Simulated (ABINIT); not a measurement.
## Quasiparticle gap of CsBH4 (F-43m) in ABINIT

Wanted: ground state, empty states, screening and self-energy for CsBH4 (F-43m).

Calculated with ABINIT 10.8.3; LDA and many-body steps on it, plane waves.

## 1. The starting structure

The structure is cubic, space group F-43m (No. 216). The conventional cell has a = 7.332 Å, b = 7.332 Å, c = 7.332 Å, α = 90.00°, β = 90.00°, γ = 90.00°. Cs has 12 H at 3.12 Å and 6 B at 3.67 Å nearest. Nearest to B lie 4 H at 1.23 Å and 6 Cs at 3.67 Å. Nearest to H lie 1 B at 1.23 Å and 3 H at 2.00 Å and 3 Cs at 3.12 Å. Farther neighbours are not listed.

The cell and positions are those that the Materials Project relaxed with its own functionals (PBE, PBE+U or r2SCAN), kept fixed. Spin-orbit coupling is left out unless a step names it.

## 2. Ground state

This step: ABINIT 10.8.3; DFT, LDA, plane waves, norm-conserving pseudopotentials.

The ground-state density comes first.

run.abi

```
acell 3*1.0 Angstrom
rprim 
  0.000000000000 3.665985860000 3.665985860000
  3.665985860000 0.000000000000 3.665985860000
  3.665985860000 3.665985860000 0.000000000000
ntypat 3
znucl 55 5 1
natom 6
typat 1 2 3 3 3 3
xred 
  0.000000000000 0.000000000000 0.000000000000
  0.500000000000 0.500000000000 0.500000000000
  0.596621622500 0.596621622500 0.596621622500
  0.210135132500 0.596621622500 0.596621622500
  0.596621622500 0.596621622500 0.210135132500
  0.596621622500 0.210135132500 0.596621622500
pp_dirpath "pseudos"
pseudos "Cs.upf, B.upf, H.upf"
ecut 34
ngkpt 6 6 6
nshiftk 1
shiftk 0 0 0
kptopt 1
chksymbreak 0
nband 15
occopt 1
tolvrs 1e-10
nstep 60
prtwf 0
optforces 0
optstress 0
indata_prefix "in"
outdata_prefix "out"
tmpdata_prefix "tmp"
```

On the command line:

```sh
> OMP_NUM_THREADS=1 mpirun -n 4 abinit run.abi > log
```

Numbers of over 12 decimals in the logs are rounded to 6 here.

The log of the run:

```text
.Version 10.8.3 of ABINIT. v10.8.2 released Aug 2026.

 Symmetries : space group F-4 3 m (#216); Bravais cF (face-center cubic)
================================================================================
 Values of the parameters that define the memory need of the present run
     intxc =       0    ionmov =       0      iscf =       7    lmnmax =       8
     lnmax =       8     mgfft =      54  mpssoang =       4    mqgrid =    3001
     natom =       6  nloc_mem =       1    nspden =       1   nspinor =       1
    nsppol =       1      nsym =      24    n1xccc =    2501    ntypat =       3
    occopt =       1   xclevel =       1
-    mband =          15        mffmem =           1         mkmem =           4
       mpw =        6315          nfft =      157464          nkpt =          16
================================================================================
  Rough estimation (10% accuracy) of disk space for files :
================================================================================

--------------------------------------------------------------------------------
------------- Echo of variables that govern the present computation ------------
--------------------------------------------------------------------------------
 -outvars: echo values of preprocessed input variables --------
            acell      1.8897261259E+00  1.8897261259E+00  1.8897261259E+00 Bohr

      chksymbreak           0
             ecut      3.40000000E+01 Hartree
-          fftalg         312

              ixc       -1012
              kpt      0.00000000E+00  0.00000000E+00  0.00000000E+00
                       1.66666667E-01  0.00000000E+00  0.00000000E+00
                       3.33333333E-01  0.00000000E+00  0.00000000E+00
                       5.00000000E-01  0.00000000E+00  0.00000000E+00
                       1.66666667E-01  1.66666667E-01  0.00000000E+00
                       3.33333333E-01  1.66666667E-01  0.00000000E+00
                       5.00000000E-01  1.66666667E-01  0.00000000E+00
                      -3.33333333E-01  1.66666667E-01  0.00000000E+00
                      -1.66666667E-01  1.66666667E-01  0.00000000E+00
   [... 5 further rows ...]
                      -3.33333333E-01  3.33333333E-01  1.66666667E-01
                      -3.33333333E-01  5.00000000E-01  1.66666667E-01
         kptrlatt        6    0    0      0    6    0      0    0    6
          kptrlen      5.87835623E+01
P           mkmem           4
            natom           6
            nband          15
            ngfft          54      54      54
             nkpt          16
            nstep          60
             nsym          24
           ntypat           3
              occ      2.000000  2.000000  2.000000  2.000000  2.000000  2.000000
                       2.000000  2.000000  0.000000  0.000000  0.000000  0.000000
[...]
optforces           0
        optstress           0
            prtwf           0
            rprim      0.0000000000E+00  3.6659858600E+00  3.6659858600E+00
[...]
spgroup         216

           tolvrs      1.00000000E-10

             xred      0.0000000000E+00  0.0000000000E+00  0.0000000000E+00
[...]
znucl       55.00000    5.00000    1.00000

================================================================================

 chkinp: Checking input parameters for consistency.

================================================================================
== DATASET  1 ==================================================================
-   mpi_nproc: 4, omp_nthreads: 1 (-1 if OMP is not activated)

--- !DatasetInfo
iteration_state: {dtset: 1, }
dimensions: {natom: 6, nkpt: 16, mband: 15, nsppol: 1, nspinor: 1, nspden: 1, mpw: 6315, }
cutoff_energies: {ecut:  34.0, pawecutdg:  -1.0, }
electrons: {nelect:   1.60000000E+01, charge:   0.00000000E+00, occopt:   1.00000000E+00, tsmear:   1.00000000E-02, }

 Real(R)+Recip(G) space primitive vectors, cartesian coordinates (Bohr,Bohr^-1):
 R(1)=  0.0000000  6.9277093  6.9277093  G(1)= -0.0721739  0.0721739  0.0721739
 R(2)=  6.9277093  0.0000000  6.9277093  G(2)=  0.0721739 -0.0721739  0.0721739
 R(3)=  6.9277093  6.9277093  0.0000000  G(3)=  0.0721739  0.0721739 -0.0721739
 Unit cell volume ucvol=  6.6496526E+02 bohr^3
 Angles (23,13,12)=  6.00000000E+01  6.00000000E+01  6.00000000E+01 degrees

 getcut: wavevector=  0.0000  0.0000  0.0000  ngfft=  54  54  54
         ecut(hartree)=     34.000   => boxcut(ratio)=   2.10055

--- Pseudopotential description ------------------------------------------------
- Cs Generated using ONCVPSP code by D. R. Hamann
- 55.00000   9.00000  201201                  znucl, zion, pspdat
12 -1012 3 -1 2328                            pspcod,pspxc,lmax,lloc,mmax
     nproj     2     2     2     2
  pspatm : epsatm=   21.68725381
         --- l  ekb(1:nproj) -->
[...]
pspatm: atomic psp has been read  and splines computed

- B Generated using ONCVPSP code by D. R. Hamann
-  5.00000   3.00000  180309                  znucl, zion, pspdat
12 -1012 1 -1 1498                            pspcod,pspxc,lmax,lloc,mmax
     nproj     2     2     0     0
  pspatm : epsatm=    3.19369156
         --- l  ekb(1:nproj) -->
[...]
pspatm: atomic psp has been read  and splines computed

- H Generated using ONCVPSP code by D. R. Hamann
-  1.00000   1.00000  180309                  znucl, zion, pspdat
12 -1012 1 -1 1180                            pspcod,pspxc,lmax,lloc,mmax
     nproj     2     1     0     0
  pspatm : epsatm=    0.35439867
         --- l  ekb(1:nproj) -->
[...]
1   -0.275071
 pspatm: atomic psp has been read  and splines computed

   4.20776641E+02                                ecore*ucvol(ha*bohr**3)
--------------------------------------------------------------------------------

_setup2: Arith. and geom. avg. npw (full set) are    6294.690    6294.675

================================================================================

--- !BeginCycle
iteration_state: {dtset: 1, }
solver: {iscf: 7, nstep: 60, nline: 4, wfoptalg: 0, }
tolerances: {tolvrs: 1.00E-10, }

     iter   Etot(hartree)      deltaE(h)  residm     vres2
 ETOT  1  -28.609220240205    -2.861E+01 2.614E-02 2.042E+03
 ETOT  2  -28.766255945316    -1.570E-01 2.249E-02 5.237E+01
 ETOT  3  -28.772993362620    -6.737E-03 1.209E-03 2.290E+01
 ETOT  4  -28.774452862985    -1.460E-03 1.179E-03 1.677E-01
 ETOT  5  -28.774463527331    -1.066E-05 4.108E-04 2.440E-02
 ETOT  6  -28.774464174025    -6.467E-07 3.579E-04 4.599E-03
 ETOT  7  -28.774464457313    -2.833E-07 1.730E-04 2.196E-04
 ETOT  8  -28.774464488284    -3.097E-08 1.692E-04 4.476E-06
 ETOT  9  -28.774464490208    -1.924E-09 5.917E-05 9.873E-08
 ETOT 10  -28.774464490345    -1.372E-10 6.905E-05 1.108E-07
 ETOT 11  -28.774464490375    -2.963E-11 2.489E-05 2.131E-08
 ETOT 12  -28.774464490379    -4.121E-12 3.095E-05 1.115E-10
 ETOT 13  -28.774464490380    -1.048E-12 7.964E-06 4.672E-11

 At SCF step   13       vres2   =  4.67E-11 < tolvrs=  1.00E-10 =>converged.

--- !ResultsGS
iteration_state: {dtset: 1, }
comment   : Summary of ground state results
lattice_vectors:
- [  0.0000000,   6.9277093,   6.9277093, ]
- [  6.9277093,   0.0000000,   6.9277093, ]
- [  6.9277093,   6.9277093,   0.0000000, ]
lattice_lengths: [   9.79726,    9.79726,    9.79726, ]
lattice_angles: [ 60.000,  60.000,  60.000, ] # degrees, (23, 13, 12)
lattice_volume:   6.6496526E+02
convergence: {deltae: -1.048E-12, res2:  4.672E-11, residm:  7.964E-06, diffor:  0.000E+00, }
etotal    :  -2.87744645E+01
entropy   :   0.00000000E+00
fermie    :  -7.04169207E-02
cartesian_stress_tensor: null
pressure_GPa: null
xred      :
- [  0.0000E+00,   0.0000E+00,   0.0000E+00, Cs]
- [  5.0000E-01,   5.0000E-01,   5.0000E-01,  B]
- [  5.9662E-01,   5.9662E-01,   5.9662E-01,  H]
- [  2.1014E-01,   5.9662E-01,   5.9662E-01,  H]
- [  5.9662E-01,   5.9662E-01,   2.1014E-01,  H]
- [  5.9662E-01,   2.1014E-01,   5.9662E-01,  H]
cartesian_forces: null
force_length_stats: {min: null, max: null, mean: null, }

 Integrated electronic density in atomic spheres:
 ------------------------------------------------
 Atom  Sphere_radius  Integrated_density
[...]
================================================================================

 ----iterations are completed or convergence reached----

 Mean square residual over all n,k,spin=   87.612E-09; max=  79.644E-07
 reduced coordinates (array xred) for    6 atoms
[...]
0.500000000000      0.500000000000      0.500000000000
       0.596621622500      0.596621622500      0.596621622500
       0.210135132500      0.596621622500      0.596621622500
       0.596621622500      0.596621622500      0.210135132500
       0.596621622500      0.210135132500      0.596621622500
 rms dE/dt=  0.0000E+00; max dE/dt=  0.0000E+00; dE/dt below (all hartree)
    1       0.000000000000      0.000000000000      0.000000000000
    2       0.000000000000      0.000000000000      0.000000000000
    3       0.000000000000      0.000000000000      0.000000000000
    4       0.000000000000      0.000000000000      0.000000000000
    5       0.000000000000      0.000000000000      0.000000000000
    6       0.000000000000      0.000000000000      0.000000000000

 cartesian coordinates (angstrom) at end:
    1      0.000000     0.000000     0.000000
    2      3.665986     3.665986     3.665986
    3      4.374413     4.374413     4.374413
    4      4.374413     2.957559     2.957559
    5      2.957559     2.957559     4.374413
    6      2.957559     4.374413     2.957559
 length scales=  1.889726125908  1.889726125908  1.889726125908 bohr
              =  1.000000000000  1.000000000000  1.000000000000 angstroms
 prteigrs : about to open file out_EIG
 Fermi (or HOMO) energy (hartree) =  -0.07042   Average Vxc (hartree)=  -0.28010
 Eigenvalues (hartree) for nkpt=  16  k points:
 kpt#   1, nband= 15, wtk=  0.00463, kpt=  0.0000  0.0000  0.0000 (reduced coord)
  -0.75550   -0.26885   -0.26641   -0.26641   -0.26641   -0.07138   -0.07138   -0.07138
   0.13815    0.17559    0.17559    0.17559    0.22152    0.22152    0.27265
 prteigrs : prtvol=0 or 1, do not print more k-points.

--- !EnergyTerms
iteration_state     : {dtset: 1, }
comment             : Components of total free energy in Hartree
kinetic             :  9.43980549959944E+00
hartree             :  4.96165296798376E+00
xc                  : -9.45782627656058E+00
Ewald energy        : -1.87394809583916E+01
psp_core            :  6.32779888580177E-01
local_psp           : -1.86258035853320E+01
non_local_psp       :  3.01440797374079E+00
total_energy        : -2.87744644903799E+01
total_energy_eV     : -7.82993067268994E+02
band_energy         : -4.13567205246430E+00

== END DATASET(S) ==============================================================
================================================================================

 -outvars: echo values of variables after computation  --------
           etotal     -2.8774464490E+01
            nband          15
             nkpt          16
          spgroup         216
 [... the other variables as echoed above ...]

 Calculation completed.
```

Run time: 24 s. Hardware: 4 MPI ranks of Arm Neoverse V1, shared host; peak memory 0.39 GiB.

Numbers from this step:

```
total energy               : -782.9931 eV
gap                        : 5.297 eV
k of the valence top       : 0.5, 0.5, 0
k of the conduction bottom : 0.5, 0.5, 0
least direct gap           : 5.297 eV
```

The gap is direct, at (0.500, 0.500, 0.000).

[end of part 1 of 3]

[Paths, hosts, dates, memory and timing lines, banners, echoed tables and standing remarks are left out of the program output.]

[Logs are printed without paths, hosts, clocks, repeated set-up lines and the standing remarks that a program may print on its own settings, such as how far it seeks lower states.]

[Runs of the session that timed out or met a known fault of the program may be left out.]

[Hosts, paths, dates, database ids (printed as entryN), source tags and the programs' standing remarks are cut or masked in the printed files.]

[G0W0 gaps are taken among the corrected bands and points alone; a level outside them can change the order at an edge.]

[Where the unnamed code stands beside ABINIT at settings called matched, ABINIT's density can come from a denser mesh and the files from another edition; pairs whose starting gaps differed by over 0.03 eV were left out, so agreement reads better than it is.]
